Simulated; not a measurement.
# Direct or indirect: BeSe (F-43m)

```
CELL_PARAMETERS angstrom
0.00000 2.53500 2.53500
2.53500 0.00000 2.53500
2.53500 2.53500 0.00000
ATOMIC_POSITIONS crystal
Se 0.75000 0.75000 0.75000
Be 0.00000 0.00000 0.00000
```

Method: PBE, independent particles, without spin-orbit coupling, line width 0.15 eV (Gaussian). The band structure gives a fundamental gap of 2.54 eV. The spectrum of vertical transitions near the edge:

```json
{"E (eV)": "2.04", "Im ε, E ∥ xyz": "0.00"}
{"E (eV)": "2.22", "Im ε, E ∥ xyz": "0.00"}
{"E (eV)": "2.40", "Im ε, E ∥ xyz": "0.00"}
{"E (eV)": "2.58", "Im ε, E ∥ xyz": "0.00"}
{"E (eV)": "2.76", "Im ε, E ∥ xyz": "0.00"}
{"E (eV)": "2.94", "Im ε, E ∥ xyz": "0.00"}
{"E (eV)": "3.12", "Im ε, E ∥ xyz": "0.00"}
{"E (eV)": "3.30", "Im ε, E ∥ xyz": "0.00"}
{"E (eV)": "3.48", "Im ε, E ∥ xyz": "0.00"}
{"E (eV)": "3.66", "Im ε, E ∥ xyz": "0.00"}
{"E (eV)": "3.84", "Im ε, E ∥ xyz": "0.00"}
{"E (eV)": "4.02", "Im ε, E ∥ xyz": "0.00"}
{"E (eV)": "4.20", "Im ε, E ∥ xyz": "0.00"}
{"E (eV)": "4.38", "Im ε, E ∥ xyz": "0.00"}
{"E (eV)": "4.56", "Im ε, E ∥ xyz": "0.07"}
{"E (eV)": "4.74", "Im ε, E ∥ xyz": "0.90"}
{"E (eV)": "4.92", "Im ε, E ∥ xyz": "2.74"}
{"E (eV)": "5.10", "Im ε, E ∥ xyz": "4.85"}
{"E (eV)": "5.28", "Im ε, E ∥ xyz": "7.31"}
{"E (eV)": "5.46", "Im ε, E ∥ xyz": "11.41"}
{"E (eV)": "5.64", "Im ε, E ∥ xyz": "15.18"}
{"E (eV)": "5.82", "Im ε, E ∥ xyz": "16.85"}
```

Q: Is the gap direct or indirect, and about where do vertical transitions set in?

A: Indirect, by the band path, whose least direct gap is 4.69 eV. The curves fit this: they stay near zero above 2.54 eV and rise only from about 4.7 eV, though a forbidden direct transition would look alike. Lines are broadened by 0.15 eV, which spreads the edge, and phonons, which would give weak absorption from the fundamental gap up, are left out.

Measured cost of the runs behind these results (PBE, BeSe, 2 atoms, k-mesh 8×8×8, cutoff 420 eV), all on 4 threads of Arm Neoverse V2, shared host:

| run | dense mesh | wall time |
| --- | --- | --- |
| SCF and bands | – | 1.2 s |
| SCF and optical response | 12×12×12 | 4 s |

[Logs are printed without paths, hosts, clocks, repeated set-up lines and the standing remarks that a program may print on its own settings, such as how far it seeks lower states.]
